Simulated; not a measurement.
# Bands by layer and vacuum level of the (100) face of CsCl-type AlCo (8-atom slab), part 4 of 4

Wanted: the bands by layer, the work function or ionisation potential, and valence spectra of the (100) face of CsCl-type AlCo (8-atom slab).

DFT, PBE, plane-wave PAW, default files, scalar-relativistic.

So far, work function, upper face (eV): step 3 (relaxation) 3.80; step 4 (layer-resolved bands, DOS and potential) 3.78.

### Step 5. Core levels by total-energy differences

System of this step: AlCo. The cell holds 32 atoms: 16 Al and 16 Co. Cell: a = 5.639 Å, b = 5.639 Å, c = 25.868 Å, α = 90.0°, β = 90.0°, γ = 90.0°. It derives from AlCo. How the cell was made: stoichiometric; faces unlike. Regions: L1, 4 atoms (4 Al); L2, 4 atoms (4 Co); L3, 4 atoms (4 Al); mid, 8 atoms (4 Co and 4 Al); rest, 12 atoms (8 Co and 4 Al). Vacuum lies along c.

Core levels are what XPS measures. Each chosen atom gets a core hole in a self-consistent pass of its own, in a cell repeated 2×2×1 to part the hole from its images.

The input, input.yaml:

```yaml
crystal:
  lattice:
    - [5.63880642, 0.0, 0.0]
    - [0.0, 5.63880642, 0.0]
    - [0.0, 0.0, 25.867911235]
  atoms:
    - { symbol: Al, position: [0.5, 0.5, 0.6977086677] }
    - { symbol: Al, position: [0.5, 1.0, 0.6977086677] }
    - { symbol: Al, position: [1.0, 0.5, 0.6977086677] }
    - { symbol: Al, position: [1.0, 1.0, 0.6977086677] }
    - { symbol: Co, position: [0.25, 0.25, 0.6454250234], spin: 2.0 }
    - { symbol: Co, position: [0.25, 0.75, 0.6454250234], spin: 2.0 }
    - { symbol: Co, position: [0.75, 0.25, 0.6454250234], spin: 2.0 }
    - { symbol: Co, position: [0.75, 0.75, 0.6454250234], spin: 2.0 }
    - { symbol: Al, position: [0.5, 0.5, 0.5869857904] }
    - { symbol: Al, position: [0.5, 1.0, 0.5869857904] }
    - { symbol: Al, position: [1.0, 0.5, 0.5869857904] }
    - { symbol: Al, position: [1.0, 1.0, 0.5869857904] }
    - { symbol: Co, position: [0.25, 0.25, 0.5307489565], spin: 2.0 }
    - { symbol: Co, position: [0.25, 0.75, 0.5307489565], spin: 2.0 }
    - { symbol: Co, position: [0.75, 0.25, 0.5307489565], spin: 2.0 }
    - { symbol: Co, position: [0.75, 0.75, 0.5307489565], spin: 2.0 }
    - { symbol: Al, position: [0.5, 0.5, 0.4744258513] }
    - { symbol: Al, position: [0.5, 1.0, 0.4744258513] }
    - { symbol: Al, position: [1.0, 0.5, 0.4744258513] }
    - { symbol: Al, position: [1.0, 1.0, 0.4744258513] }
    - { symbol: Co, position: [0.25, 0.25, 0.418255773], spin: 2.0 }
    - { symbol: Co, position: [0.25, 0.75, 0.418255773], spin: 2.0 }
    - { symbol: Co, position: [0.75, 0.25, 0.418255773], spin: 2.0 }
    - { symbol: Co, position: [0.75, 0.75, 0.418255773], spin: 2.0 }
    - { symbol: Al, position: [0.5, 0.5, 0.363759622] }
    - { symbol: Al, position: [0.5, 1.0, 0.363759622] }
    - { symbol: Al, position: [1.0, 0.5, 0.363759622] }
    - { symbol: Al, position: [1.0, 1.0, 0.363759622] }
    - { symbol: Co, position: [0.25, 0.25, 0.30926347], spin: 2.0 }
    - { symbol: Co, position: [0.25, 0.75, 0.30926347], spin: 2.0 }
    - { symbol: Co, position: [0.75, 0.25, 0.30926347], spin: 2.0 }
    - { symbol: Co, position: [0.75, 0.75, 0.30926347], spin: 2.0 }
magnetization:
  spin_polarized: true
kpoints:
  mp_grid: { grid: [8, 8, 1] }
scf:
  occupations: { method: fermi_dirac, width: 0.05 }
  n_extra_bands: 8
hamiltonian:
  xc: pbe
  pseudopotentials: { kind: paw }
output:
  forces: true
  write_potential: true
  volumetric_format: []
  core_levels: { shells: { Co: "2p", Al: "2p" }, counted_from: fermi_level }
efield:
  axis: 3
  dipole_correction: true
```

Started as:

```
$ dft run input.yaml --threads 4 --pin off --max-ram 12288MiB --backend cpu --events-out ev --progress --plain --runs-dir out
```

Numbers of over 12 decimals in the logs are rounded to 6 here.

The log of the run:

```text
Error: inconsistent input (scf.n_extra_bands): n_bands = 168 cannot host the net starting moment |Σ_I m_I| = 32.0000 μB: with N_el = 320 the majority spin channel must hold (N_el + |M|)/2 = 176.0000 electrons at no more than one per band — at least 176 bands (168 bands cap the reachable moment at 2·n_bands − N_el = 16.0000 μB); raise scf.n_extra_bands until at least 176 bands are solved (omitted, it auto-derives to 212) or lower the seeds (crystal.atoms[].spin / magnetization.per_species / magnetization.initial_magnetization)
```

Run time: 0.1 s. Hardware: 4 threads of Intel Xeon Platinum 8259CL at 2.50GHz (Skylake/Cascade Lake), shared host; peak memory 0.091 GiB.

The run ended with an error.

The program's message: “Error: inconsistent input (scf.n_extra_bands): n_bands = 168 cannot host the net starting moment |Σ_I m_I| = 32.0000 μB: with N_el = 320 the majority spin channel must hold (N_el + |M|)/2 = 176.0000 e …”

### Step 6. Constant-energy maps

System of this step: AlCo. The cell holds 8 atoms: 4 Al and 4 Co. Cell: a = 2.819 Å, b = 2.819 Å, c = 25.868 Å, α = 90.0°, β = 90.0°, γ = 90.0°. It derives from AlCo. How the cell was made: stoichiometric; faces unlike. Regions: L1, 1 atom (1 Al); L2, 1 atom (1 Co); L3, 1 atom (1 Al); mid, 2 atoms (1 Co and 1 Al); rest, 3 atoms (2 Co and 1 Al). Vacuum lies along c.

Analysers record intensity over the zone at fixed energy, so the same weights are taken on a square grid of wave vectors.

The input, input.yaml:

```yaml
crystal:
  lattice:
    - [2.81940321, 0.0, 0.0]
    - [0.0, 2.81940321, 0.0]
    - [0.0, 0.0, 25.867911235]
  atoms:
    - { symbol: Al, position: [1.0, 1.0, 0.6977086677] }
    - { symbol: Co, position: [0.5, 0.5, 0.6454250234], spin: 2.0 }
    - { symbol: Al, position: [1.0, 1.0, 0.5869857904] }
    - { symbol: Co, position: [0.5, 0.5, 0.5307489565], spin: 2.0 }
    - { symbol: Al, position: [1.0, 1.0, 0.4744258513] }
    - { symbol: Co, position: [0.5, 0.5, 0.418255773], spin: 2.0 }
    - { symbol: Al, position: [1.0, 1.0, 0.363759622] }
    - { symbol: Co, position: [0.5, 0.5, 0.30926347], spin: 2.0 }
magnetization:
  spin_polarized: true
kpoints:
  mp_grid: { grid: [14, 14, 1] }
scf:
  occupations: { method: fermi_dirac, width: 0.05 }
  n_extra_bands: 8
hamiltonian:
  xc: pbe
  pseudopotentials: { kind: paw }
output:
  forces: true
  write_potential: true
  volumetric_format: []
  eigenstates:
    kpoints:
      - [0.3798663, 0.3798663, 0.0]
      - [0.4418796, 0.3798663, 0.0]
      - [-0.496107, 0.3798663, 0.0]
      - [-0.4340936, 0.3798663, 0.0]
      - [-0.3720802, 0.3798663, 0.0]
      - [-0.3100669, 0.3798663, 0.0]
      # [... 58 more points ...]
      - [0.0, -0.0620134, 0.0]
      - [0.0, 0.0, 0.0]
    e_range: [-3.0, 1.5]
    unfold:
      supercell_matrix: [[1, 0, 0], [0, 1, 0], [0, 0, 1]]
      layers:
        axis: 3
        edges: [0.154632, 0.391008, 0.421982, 0.58499, 0.616204, 0.85234]
efield:
  axis: 3
  dipole_correction: true
```

The log of the run:

```text
[...]
Crystal: 8 atoms, lattice volume = 205.625 Å³
Basis set: ecut = 420 eV, 4067 PW (Γ), exchange–correlation on 40×40×360 points (8 copies of the dense FFT grid, shifted against one another)
Bands: 48, of which v1, the nominal top of the filled ones, is band 40 counted from 1 (39 counted from 0)
Symmetry: 8 space group operations
k-points: 36 of 196
[...]
Starting moments: Σ|m| = 8 μB on 4 of 8 sites
[...]
SCF iter   1: F=—  HF=-22652.429642 eV  |F-HF|=—  |Δ(HF+E_count)|=         —  Δρ=7.66e-2 (↑7.66e-2 ↓6.85e-2)  dr2=2.31e1  dr2_m=9.19e0  M=3.445 μB ∫|m|=4.357 μB  β_m=0.53  ethr=3.10e-3  p=0.000 e·Å  D=2.02e-6 V/Å  ΔV_dip=-0.00 eV  dr2_dipole=3.81e-1  V_vac-E_F(+/−)=7.73/7.73 eV  ⟨swp⟩=10.7  Hψ=19241  notcnv=0
[...]
SCF iter  20: F=-22656.472299 eV  HF=-22656.472299 eV  |F-HF|=6.29e-9  |Δ(HF+E_count)|=   3.56e-9  Δρ=1.44e-6 (↑9.98e-7 ↓1.44e-6)  dr2=7.36e-9  dr2_m=6.27e-10  M=2.060 μB ∫|m|=2.451 μB  ethr=4.17e-11  p=0.031 e·Å  D=2.73e-2 V/Å  ΔV_dip=-0.71 eV  dr2_dipole=5.36e-10  V_vac-E_F(+/−)=3.78/4.49 eV  ⟨swp⟩=16.7  Hψ=27364  notcnv=0
SCF 1 converged in 20 iterations: F = -22656.472299 eV  dr2 = 7.36e-9
[...]
SCF iter   1: F=—  HF=-22652.474065 eV  |F-HF|=—  |Δ(HF+E_count)|=         —  Δρ=7.37e-2 (↑7.37e-2 ↓7.34e-2)  dr2=2.32e1  dr2_m=9.43e0  M=2.672 μB ∫|m|=4.220 μB  β_m=0.90  ethr=3.10e-3  p=0.000 e·Å  D=2.02e-6 V/Å  ΔV_dip=-0.00 eV  dr2_dipole=5.81e-1  V_vac-E_F(+/−)=7.70/7.70 eV  ⟨swp⟩=12.2  Hψ=18228  notcnv=0  defer=2
[...]
SCF iter   4: F=—  HF=-22656.114895 eV  |F-HF|=—  |Δ(HF+E_count)|=   6.11e-1  Δρ=1.47e-2 (↑1.13e-2 ↓1.47e-2)  dr2=7.57e-1  dr2_m=2.70e-1  M=1.537 μB ∫|m|=2.330 μB  β_m=0.82  ethr=3.10e-3  p=0.055 e·Å  D=4.80e-2 V/Å  ΔV_dip=-1.24 eV  dr2_dipole=1.06e-2  V_vac-E_F(+/−)=3.38/4.62 eV  ⟨swp⟩=3.6  Hψ=4657  notcnv=0  defer=51
[...]
SCF converged after 20 iterations
Magnetization: 2.0597 μB (41.0299 up, 38.9701 down)
Absolute magnetization: 2.4606 μB (∫|ρ↑−ρ↓|, with the PAW one-centre terms)
[...]
Per-site moments (μB) at R_I (Å): [(0.012696, 0.993747), (0.460826, 0.993747), (-0.011541, 1.018028), (0.138838, 1.018028), (-0.00729393, 1.017608), (0.108989, 1.007191), (-0.030936, 1.007191), (1.331225, 1.007191)]
Free energy (F): -22656.472299 eV
[...]
Internal energy: -22656.426708 eV  (E = F + TS)
E sigma→0 (E₀):  -22656.449504 eV
Entropy (-TS):   -0.045591 eV (-5.699 meV/atom)
Fermi energy:    4.324115 eV
Dipole field:    D = 0.027292 V/Å  (p = 0.031014 e·Å, saw-weighted, corrected)
Work function:   Φ+ = 3.7801 eV   Φ− = 4.4862 eV
[...]
--- Forces (eV/Å), atoms counted from 1 ---
  atom   1  Al    -0.00000000     0.00000000    -0.01854603
  atom   2  Co    -0.00000000     0.00000000     0.00064944
  atom   3  Al    -0.00000000     0.00000000     0.00469583
  atom   4  Co     0.00000000     0.00000000    -0.00075868
  atom   5  Al    -0.00000000     0.00000000     0.02257628
  atom   6  Co    -0.00000000     0.00000000     0.61373693
  atom   7  Al    -0.00000000     0.00000000    -0.26018651
  atom   8  Co     0.00000000     0.00000000    -0.36219992
  max |Σ_I F_I| component: 3.27e-5 eV/Å
--- Band table (eV; the first three rows and the last of 72) ---
  k-point 0 ↑: bands = [... 36 lower, 3.3844, 3.4802, 3.4802, 3.6249, 3.6416, 3.6710, 4.7687, 6.1419, ... 4 higher]
  k-point 1 ↑: bands = [... 36 lower, 3.3440, 3.4261, 3.4860, 3.5761, 3.6252, 3.6897, 4.8385, 6.2412, ... 4 higher]
  k-point 2 ↑: bands = [... 36 lower, 3.2509, 3.4424, 3.4955, 3.5099, 3.5395, 3.8094, 5.0310, 6.4966, ... 4 higher]
  k-point 35 ↓: bands = [... 36 lower, 4.3422, 4.5126, 4.6819, 5.1281, 5.4647, 5.4647, 6.8793, 7.0772, ... 4 higher]
```

Run time: 73 s. Hardware: 4 threads; peak memory 1 GiB; 4.7 min of CPU time.

A(k, E = +0.00 eV), top over kx and ky. Zero: Fermi level; centre [0, 0, 0]; axes [1, 0, 0], [0, 1, 0].

Values in eV⁻¹, 12 rows by 16 columns, each cell a mean:
```
1.60 1.50 1.60 1.72 1.62 1.69 1.55 2.78 2.78 1.55 1.69 1.62 1.72 1.60 1.50 1.60
1.46 1.44 1.39 1.59 2.06 1.98 1.79 2.83 2.83 1.79 1.98 2.06 1.59 1.39 1.44 1.46
1.61 1.66 1.73 1.55 1.11 1.41 1.34 2.42 2.42 1.34 1.41 1.11 1.55 1.73 1.66 1.61
1.14 2.36 2.27 0.66 0.79 0.49 1.13 1.34 1.34 1.13 0.49 0.79 0.66 2.27 2.36 1.14
1.37 1.74 2.29 0.93 0.65 1.13 1.35 2.04 2.04 1.35 1.13 0.65 0.93 2.29 1.74 1.37
2.48 2.60 2.73 2.00 1.42 1.29 2.41 1.86 1.86 2.41 1.29 1.42 2.00 2.73 2.60 2.48
2.48 2.60 2.73 2.00 1.42 1.29 2.41 1.86 1.86 2.41 1.29 1.42 2.00 2.73 2.60 2.48
1.37 1.74 2.29 0.93 0.65 1.13 1.35 2.04 2.04 1.35 1.13 0.65 0.93 2.29 1.74 1.37
1.14 2.36 2.27 0.66 0.79 0.49 1.13 1.34 1.34 1.13 0.49 0.79 0.66 2.27 2.36 1.14
1.61 1.66 1.73 1.55 1.11 1.41 1.34 2.42 2.42 1.34 1.41 1.11 1.55 1.73 1.66 1.61
1.46 1.44 1.39 1.59 2.06 1.98 1.79 2.83 2.83 1.79 1.98 2.06 1.59 1.39 1.44 1.46
1.60 1.50 1.60 1.72 1.62 1.69 1.55 2.78 2.78 1.55 1.69 1.62 1.72 1.60 1.50 1.60
```
Columns: kx (Å⁻¹) from -1.38 to 1.38; rows upwards: ky (Å⁻¹) from -1.38 to 1.38.

A(k, E = -0.50 eV), top over kx and ky. Zero: Fermi level; centre [0, 0, 0]; axes [1, 0, 0], [0, 1, 0].

Values in eV⁻¹, 12 rows by 16 columns, each cell a mean:
```
1.27 1.85 1.81 1.05 1.06 1.14 0.66 0.80 0.80 0.66 1.14 1.06 1.05 1.81 1.85 1.27
1.82 2.21 2.27 1.55 1.23 1.72 1.07 0.93 0.93 1.07 1.72 1.23 1.55 2.27 2.21 1.82
1.11 1.70 1.64 1.01 1.18 0.90 0.59 0.77 0.77 0.59 0.90 1.18 1.01 1.64 1.70 1.11
1.09 1.17 1.19 1.17 0.72 0.42 0.65 0.84 0.84 0.65 0.42 0.72 1.17 1.19 1.17 1.09
0.73 1.58 1.34 0.53 0.50 0.74 1.25 2.09 2.09 1.25 0.74 0.50 0.53 1.34 1.58 0.73
0.73 0.94 0.89 0.70 0.80 1.20 2.52 2.22 2.22 2.52 1.20 0.80 0.70 0.89 0.94 0.73
0.73 0.94 0.89 0.70 0.80 1.20 2.52 2.22 2.22 2.52 1.20 0.80 0.70 0.89 0.94 0.73
0.73 1.58 1.34 0.53 0.50 0.74 1.25 2.09 2.09 1.25 0.74 0.50 0.53 1.34 1.58 0.73
1.09 1.17 1.19 1.17 0.72 0.42 0.65 0.84 0.84 0.65 0.42 0.72 1.17 1.19 1.17 1.09
1.11 1.70 1.64 1.01 1.18 0.90 0.59 0.77 0.77 0.59 0.90 1.18 1.01 1.64 1.70 1.11
1.82 2.21 2.27 1.55 1.23 1.72 1.07 0.93 0.93 1.07 1.72 1.23 1.55 2.27 2.21 1.82
1.27 1.85 1.81 1.05 1.06 1.14 0.66 0.80 0.80 0.66 1.14 1.06 1.05 1.81 1.85 1.27
```
Columns: kx (Å⁻¹) from -1.38 to 1.38; rows upwards: ky (Å⁻¹) from -1.38 to 1.38.

Levels are drawn here with a half width of 0.1 eV, so heights of A(k,E) don't compare between steps with other widths.

In the map at +0.00 eV the intensity peaks 1.11 Å⁻¹ from the map's centre (the map runs past the first zone), and 73 % of the points pass 30 % of that peak; the grid step of 0.14 Å⁻¹ is coarse against sharp contours.

### Step 7. Other settings: basis.xc_grid = 3

This step: DFT, PBE, plane-wave PAW, default files, scalar-relativistic; changed: basis.xc_grid = 3.

Some settings are changed to see whether the read-outs move.

input.yaml, the sections that differ from step 6:

```yaml
output:
  forces: true
  write_potential: true
  volumetric_format: []
  dos:
    projected: true
    de: 0.05
    e_range: [-30, 12]
    method: { smearing: { sigma: 0.15, scheme: gaussian } }
basis:
  xc_grid: 3
# crystal, magnetization, kpoints, scf, hamiltonian, efield: as in step 6
```

The log of the run:

```text
[...]
Crystal: 8 atoms, lattice volume = 205.625 Å³
Basis set: ecut = 420 eV, 4067 PW (Γ), exchange–correlation on 60×60×540 points (27 copies of the dense FFT grid, shifted against one another)
Bands: 48, of which v1, the nominal top of the filled ones, is band 40 counted from 1 (39 counted from 0)
Symmetry: 8 space group operations
k-points: 36 of 196
[...]
Starting moments: Σ|m| = 8 μB on 4 of 8 sites
[...]
SCF iter   1: F=—  HF=-22652.429645 eV  |F-HF|=—  |Δ(HF+E_count)|=         —  Δρ=7.66e-2 (↑7.66e-2 ↓6.85e-2)  dr2=2.31e1  dr2_m=9.19e0  M=3.445 μB ∫|m|=4.357 μB  β_m=0.53  ethr=3.10e-3  p=0.000 e·Å  D=2.02e-6 V/Å  ΔV_dip=-0.00 eV  dr2_dipole=3.81e-1  V_vac-E_F(+/−)=7.73/7.73 eV  ⟨swp⟩=10.7  Hψ=19233  notcnv=0
[...]
SCF iter  20: F=-22656.472314 eV  HF=-22656.472314 eV  |F-HF|=6.33e-9  |Δ(HF+E_count)|=   3.40e-9  Δρ=1.44e-6 (↑9.68e-7 ↓1.44e-6)  dr2=7.36e-9  dr2_m=7.04e-10  M=2.060 μB ∫|m|=2.451 μB  ethr=4.23e-11  p=0.031 e·Å  D=2.73e-2 V/Å  ΔV_dip=-0.71 eV  dr2_dipole=8.19e-10  V_vac-E_F(+/−)=3.78/4.49 eV  ⟨swp⟩=16.6  Hψ=27305  notcnv=0
SCF 1 converged in 20 iterations: F = -22656.472314 eV  dr2 = 7.36e-9
[...]
SCF iter   1: F=—  HF=-22652.474080 eV  |F-HF|=—  |Δ(HF+E_count)|=         —  Δρ=7.37e-2 (↑7.37e-2 ↓7.34e-2)  dr2=2.32e1  dr2_m=9.43e0  M=2.672 μB ∫|m|=4.220 μB  β_m=0.90  ethr=3.10e-3  p=0.000 e·Å  D=2.02e-6 V/Å  ΔV_dip=-0.00 eV  dr2_dipole=5.81e-1  V_vac-E_F(+/−)=7.70/7.70 eV  ⟨swp⟩=12.2  Hψ=18228  notcnv=0  defer=2
[...]
SCF iter   4: F=—  HF=-22656.114913 eV  |F-HF|=—  |Δ(HF+E_count)|=   6.11e-1  Δρ=1.47e-2 (↑1.13e-2 ↓1.47e-2)  dr2=7.57e-1  dr2_m=2.70e-1  M=1.537 μB ∫|m|=2.330 μB  β_m=0.82  ethr=3.10e-3  p=0.055 e·Å  D=4.80e-2 V/Å  ΔV_dip=-1.24 eV  dr2_dipole=1.06e-2  V_vac-E_F(+/−)=3.38/4.62 eV  ⟨swp⟩=3.6  Hψ=4656  notcnv=0  defer=51
[...]
SCF converged after 20 iterations
Magnetization: 2.0597 μB (41.0299 up, 38.9701 down)
Absolute magnetization: 2.4606 μB (∫|ρ↑−ρ↓|, with the PAW one-centre terms)
[...]
Per-site moments (μB) at R_I (Å): [(0.012695, 0.993747), (0.460825, 0.993747), (-0.011541, 1.018028), (0.138838, 1.018028), (-0.00729395, 1.017608), (0.108989, 1.007191), (-0.030936, 1.007191), (1.331224, 1.007191)]
Free energy (F): -22656.472314 eV
[...]
Internal energy: -22656.426723 eV  (E = F + TS)
E sigma→0 (E₀):  -22656.449518 eV
Entropy (-TS):   -0.045591 eV (-5.699 meV/atom)
Fermi energy:    4.324114 eV
Dipole field:    D = 0.027300 V/Å  (p = 0.031022 e·Å, saw-weighted, corrected)
Work function:   Φ+ = 3.7801 eV   Φ− = 4.4863 eV
[...]
--- Forces (eV/Å), atoms counted from 1 ---
  atom   1  Al    -0.00000000     0.00000000    -0.01854508
  atom   2  Co    -0.00000000     0.00000000     0.00065142
  atom   3  Al     0.00000000     0.00000000     0.00469343
  atom   4  Co    -0.00000000     0.00000000    -0.00075963
  atom   5  Al    -0.00000000     0.00000000     0.02257839
  atom   6  Co     0.00000000     0.00000000     0.61373653
  atom   7  Al     0.00000000     0.00000000    -0.26018840
  atom   8  Co     0.00000000     0.00000000    -0.36220214
  max |Σ_I F_I| component: 3.55e-5 eV/Å
--- Band table (eV; the first three rows and the last of 72) ---
  k-point 0 ↑: bands = [... 36 lower, 3.3844, 3.4802, 3.4802, 3.6249, 3.6416, 3.6710, 4.7687, 6.1419, ... 4 higher]
  k-point 1 ↑: bands = [... 36 lower, 3.3440, 3.4261, 3.4860, 3.5761, 3.6252, 3.6897, 4.8385, 6.2412, ... 4 higher]
  k-point 2 ↑: bands = [... 36 lower, 3.2509, 3.4424, 3.4955, 3.5099, 3.5395, 3.8094, 5.0310, 6.4966, ... 4 higher]
  k-point 35 ↓: bands = [... 36 lower, 4.3422, 4.5126, 4.6819, 5.1281, 5.4647, 5.4647, 6.8793, 7.0772, ... 4 higher]
```

Wall time 49 s (4 threads); peak memory 0.95 GiB; 3.1 min of CPU time.

The DOS has structure finer than the step of the table below, so its rows give means over 1 eV, whole bins alone (the curve runs from -12.6 to 2.48 eV). Peaks (eV: height): total -1.3: 20.3; Co 3d -1.3: 18.8; Al 3p -3.3: 2.46, 0.5: 1.43; Al 3s -7.4: 0.679, -6.8: 0.777, -5.8: 0.829, -5.3: 0.917; Co 4s -9.9: 0.285, -8.5: 0.329, -3.3: 0.334, -1.5: 0.356.

* holds the states left over by the projection beside any projected weight of its own. DOS against E, zero at the Fermi level; means over each step; values in states/eV/cell:

```csv
E (eV),total,Co 3d,Al 3p,Al 3s,Co 4s,Co 4p*
-12,0,0,0,0,0,0
-11,0.0989,4.3e-5,0.0108,0.0386,0.0492,2.2e-4
-10,0.550,0.00174,0.138,0.197,0.210,0.00279
-9,0.846,0.0101,0.304,0.293,0.231,0.00747
-8,1.15,0.0355,0.476,0.393,0.229,0.0138
-7,1.63,0.112,0.646,0.651,0.201,0.0252
-6,2.02,0.355,0.773,0.719,0.145,0.0311
-5,2.56,0.817,0.921,0.634,0.158,0.0322
-4,3.50,1.53,1.34,0.328,0.244,0.0507
-3,8.04,5.46,2.09,0.173,0.174,0.145
-2,10.4,8.90,1.00,0.0522,0.222,0.195
-1,14.5,13.1,0.764,0.0740,0.222,0.281
0,5.72,4.21,1.01,0.159,0.202,0.146
1,4.18,2.20,1.31,0.270,0.204,0.188
```

This run's widths, added to any smearing of the DOS itself: Gaussian 0.45 eV, Lorentzian 0.2 eV plus 0.08 an eV of depth. Intensity against binding energy, zero at the Fermi level; values in % of the maximum within 13 eV:

```csv
binding energy (eV),21.2 eV,150 eV,1253.6 eV,1486.7 eV,5950 eV
-1,2.08,2.03,2.14,2.16,2.62
0,17.8,16.8,18.9,19.1,23.2
1,85.5,84.2,86.4,86.5,87.4
2,60.5,60.7,60.3,60.4,64.1
3,39.4,39.6,38.7,39.0,46.9
4,15.3,14.8,16.1,16.6,33.3
5,8.97,8.16,10.3,11.0,31.1
6,5.35,4.34,7.01,7.80,29.5
7,3.12,2.19,4.80,5.55,26.9
8,1.90,1.23,3.30,3.91,22.0
9,1.26,0.773,2.46,2.96,18.5
10,0.795,0.492,1.69,2.05,13.6
11,0.405,0.286,0.772,0.921,5.66
12,-,0.188,0.350,0.400,1.95
```

Spectra as before, but with a recipe of its own (widths, and in some runs the light), which changes peak heights and what is resolved: Gaussian 0.45 eV, Lorentzian 0.2 eV plus 0.08 times the binding energy, linear light, analyser at 54.7°, emission 0° from the normal, Fermi edge at 300 K; some photon energies differ too.

The work function move by 0.00 eV at most against the base run, so this change doesn't matter for them.

### Step 8. What came out

```
work function                                                                : 3.78 eV (other face 4.49 eV)
Co 3d centre of the filled part above −10 eV, from the plotted curve, middle : -1.97 eV
```

In words: The Fermi level of the (100) face of CsCl-type AlCo (8-atom slab) lies 3.78 eV (other face 4.49 eV) below the vacuum. Only the strongest levels a point were stored, too few to count surface states. At 21.2 eV the valence spectrum has its highest listed peak within 10.8 eV at 1.4 eV (Co 3d). At 1486.7 eV the valence spectrum has its highest listed peak within 12.2 eV at 1.4 eV (Co 3d). The shell named is the one with most of the intensity, cross sections included, not always the one with most states there. In the main run, from 1486.7 eV towards hard X-rays the Co 4s share grows by 35 points, as its cross section falls more slowly with photon energy than those of the shells it gains on. The state is magnetic, reached from one typed start. The structure comes from a computed Materials Project entry, not from a measurement. Small or evenly spaced maxima in the DOS and spectra can be ripples of the k-mesh or the slab's few quantum-well levels. The slab's own atoms span 10.0 Å, so bulk bands appear as a few quantum-well levels, and states of the two faces can mix.

[Logs are printed without paths, hosts, clocks, repeated set-up lines and the standing remarks that a program may print on its own settings, such as how far it seeks lower states.]

[Hosts, paths, dates, database ids (printed as entryN), source tags and the programs' standing remarks are cut or masked in the printed files.]

[Maps of the electrostatic potential energy from the program leave out the sawtooth potential of an applied field or a dipole correction, so their vacuum need not be flat; work functions include it.]
